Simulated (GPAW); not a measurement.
# A GW chain in GPAW: GaP (P6_3mc), part 2 of 2

How does a plane-wave GW calculation on GaP (P6_3mc) run from the first input to the gap?

GPAW 26.7.0; LDA and many-body steps on it, plane waves. Known limits of the many-body steps: not at the basis limit; no spin-orbit coupling; coarse k mesh.

So far. Step 3 (Bands along the symmetry lines): The gap is 1.244 eV, as in the run before at this level. Step 4 (Empty states on the mesh, 3×3×2 mesh, 529 bands): On this mesh the gap is 1.244 eV.

### Step 5. Screening and self-energy, 3×3×2 mesh, 241 bands, screening to 120 eV

G0W0 replaces the xc potential by the self-energy, built once from these orbitals. Only a window of levels is corrected, while the sums run over the empty bands that the input names.

This step: G0W0 on LDA, plane waves, PAW.

File run.py:

```python
import json
import numpy as np
from gpaw.mpi import world
from gpaw.response.g0w0 import G0W0

gw = G0W0('full.gpw',
    filename='gw',
    kpts=[0],
    bands=(6, 10),
    ecut=120,
    nbands=241,
    integrate_gamma='WS',
    ppa=True)
gw.calculate()
res = {mode: {k: v for k, v in r.items() if k != 'sigma_eskwn'}
       for mode, r in gw.all_results.items()}

if world.rank == 0:
    with open('result.json', 'w') as f:
        json.dump(res, f, default=lambda x: x.tolist())
```

Launch:

```bash
mpirun -n 4 gpaw python run.py
```

Numbers of over 12 decimals in the logs are rounded to 6 here.

Log:

```text
Using integrator: PointIntegrator
FrequencyGridDescriptor(from 0.000+0.000j to 0.000+27.211j eV, 2 points)
Nonperiodic BCs:  [False False False]
Using integrator: PointIntegrator
FrequencyGridDescriptor(from 0.000+0.000j to 0.000+27.211j eV, 2 points)
Nonperiodic BCs:  [False False False]
  ___  _ _ _
 |   || | | |
 | | || | | |
 |__ ||_____|
 |___|

BZ k-points: Symmetries present (total): 6

  [... matrices ...]
18 k-points: 3 x 3 x 2 Monkhorst-Pack grid + [0.000000,0.000000,1/4]
6 k-points in the irreducible part of the Brillouin zone
       k-points in crystal coordinates                weights
   0:     0.00000000    0.00000000    0.00000000          1/18
   1:     0.00000000    0.00000000    0.50000000          1/18
   2:     0.33333333    0.00000000    0.00000000          6/18
   3:     0.33333333    0.00000000    0.50000000          6/18
   4:     0.33333333    0.33333333    0.00000000          2/18
   5:     0.33333333    0.33333333    0.50000000          2/18

Distributing spins, k-points and bands (1 x 1 x 4) over 4 processes
Number of blocks: 1

Quasi particle states:
k-points (IBZ indices): [0]
Band range: (6, 10)
  [... matrices ...]
Computational parameters:
Plane wave cut-off: 120 eV
Number of bands: 241
Coulomb cutoff: None
Broadening: 0.1 eV

fxc modes: GW
Kernel: RPA
Using Godby-Needs plasmon-pole approximation:
  Fitting energy: i*E0, E0 = 1.000 Hartree
Summing all q:

Calculating screened Coulomb potential
No Coulomb truncation
FrequencyGridDescriptor(from 0.000+0.000j to 0.000+27.211j eV, 2 points)
Removing empty qpoint cache files...

Calculating chi0 body with:
    Ground state adapter containing:
    Number of spins: 1
    Number of kpoints: 18
    Number of irreducible kpoints: 6
    Number of completely occupied states: 8
    Number of partially occupied states: 8
    Occupied states memory: 1.5625 M / cpu

    Linear response parametrization:
    q_c: [0.0, 0.0, 0.0]
    Number of frequency points: 2
    Planewave cutoff: 120.0
    Number of bands: 241
    Number of planewaves: 245
    Broadening (eta): 1e-06
    comm.size: 4
    kncomm.size: 4
    blockcomm.size: 1

    Memory estimate of potentially large arrays:
        chi0_wGG: 1.831818 M / cpu
Integrating chi0 body.

Symmetries of q_c:
    Direct symmetries (Uq -> q): 6
    Indirect symmetries (TUq -> q): 6
In total 12 allowed symmetries.

  [... matrices ...]
6 groups of equivalent kpoints. 66.666667% reduction.

Integral kind: response function
Integrating chi0 head and wings.

Symmetries of q_c:
    Direct symmetries (Uq -> q): 6
    Indirect symmetries (TUq -> q): 6
In total 12 allowed symmetries.

  [... matrices ...]
6 groups of equivalent kpoints. 66.666667% reduction.

Integral kind: response function wings

Calculating chi0 body with:
    Ground state adapter containing:
    Number of spins: 1
    Number of kpoints: 18
    Number of irreducible kpoints: 6
    Number of completely occupied states: 8
    Number of partially occupied states: 8
    Occupied states memory: 1.5625 M / cpu

[... the further q-points ...]

Results:
f:      Occupation numbers
eps:     KS-eigenvalues [eV]
vxc:     KS vxc [eV]
exx:     Exact exchange [eV]
sigma:   Self-energies [eV]
dsigma:  Self-energy derivatives
Z:       Renormalization factors
qp:      QP-energies [eV]

k-point 0 (0): (0.000, 0.000, 0.000)                GW
band       f     eps     vxc     exx   sigma  dsigma       Z      qp
                                                                   GW
   6   1.000   4.820 -15.120 -16.871   1.248  -0.292   0.774   4.431
   7   1.000   4.820 -15.120 -16.871   1.248  -0.292   0.774   4.431
   8   0.000   6.064 -13.734  -8.858  -3.956  -0.266   0.790   6.791
   9   0.000   6.516 -15.837 -10.762  -3.975  -0.274   0.785   7.379
```

Elapsed: 17 s, on 4 MPI ranks of Arm Neoverse V2, shared host; peak memory 1.3 GiB; 67 s of CPU time.

This step gave:

| Property | Result |
| --- | --- |
| G0W0 gap on the points computed | 2.360 eV |
| least direct G0W0 gap on the computed points | 2.360 eV |
| Z at the valence top | 0.7739 |
| Z at the conduction bottom | 0.7900 |
| starting gap on the mesh | 1.244 eV |
| k of the valence top | 0, 0, 0 |
| k of the conduction bottom | 0, 0, 0 |

The gap on the mesh goes from 1.24 eV to 2.36 eV, a correction of +1.12 eV.

Limits: finite bands, cutoff and mesh; no spin-orbit coupling; coarse k mesh. v1 is the top filled band, c1 the lowest empty one. The levels before and after the correction (eV, zero at the valence-band top of each column):

```tsv
	conduction bottom	valence top
Kohn-Sham	1.24	0.00
G0W0	2.36	0.00
```

```tsv
	level	energy (eV)
Kohn-Sham	Γ v2-v1	0.000
Kohn-Sham	Γ c1	1.244
Kohn-Sham	Γ c2	1.696
G0W0	Γ v2-v1	0.000
G0W0	Γ c1	2.360
G0W0	Γ c2	2.948
```

### Step 6. Where the time went

Times are wall times on 4 MPI ranks of Arm Neoverse V2, shared host, good to a factor of about two.

```tsv
step	time	share	memory (GiB)
ground state	3.7 s	9 %	0.62
bands along the symmetry lines	6.5 s	16 %	0.71
empty states on the mesh	13 s	32 %	1.5
screening and self-energy	17 s	42 %	1.3
```

### Step 7. What came out

```
LDA gap              : 1.24 eV, direct
G0W0 gap on the mesh : 2.36 eV
GW settings          : 3×3×2 mesh, 241 bands, screening to 120 eV, Godby-Needs plasmon pole
known limits         : not at the basis limit; no spin-orbit coupling; coarse k mesh
```

**Reading.** G0W0 moves the gap on the mesh from 1.24 eV to 2.36 eV (+1.12 eV), with Z of 0.77 and 0.79 at the edges. Only 1 of the mesh's irreducible points was corrected, so a valley elsewhere could overtake. Bands and cutoff are finite, so the gap is not at the basis limit. The miss can reach some tenths of an eV and take either sign; the mesh is an error of its own. These stock PAW sets were not made for GW; the filled d or f shell of Ga lies in the frozen core, which bears on start and correction. In the G0W0 run levels were corrected at 1 k point alone, so a gap called «on the mesh» is the least over those, and an edge elsewhere would be missed. The 3×3×2 mesh is coarse for this cell, which bears on the long-range parts of exchange and screening. The many-body steps are scalar-relativistic: spin-orbit coupling is not in them.

[Paths, hosts, dates, memory and timing lines, banners, echoed tables and standing remarks are left out of the program output.]

[Logs are printed without paths, hosts, clocks, repeated set-up lines and the standing remarks that a program may print on its own settings, such as how far it seeks lower states.]

[Runs of the session that timed out or met a known fault of the program may be left out.]

[Hosts, paths, dates, database ids (printed as entryN), source tags and the programs' standing remarks are cut or masked in the printed files.]
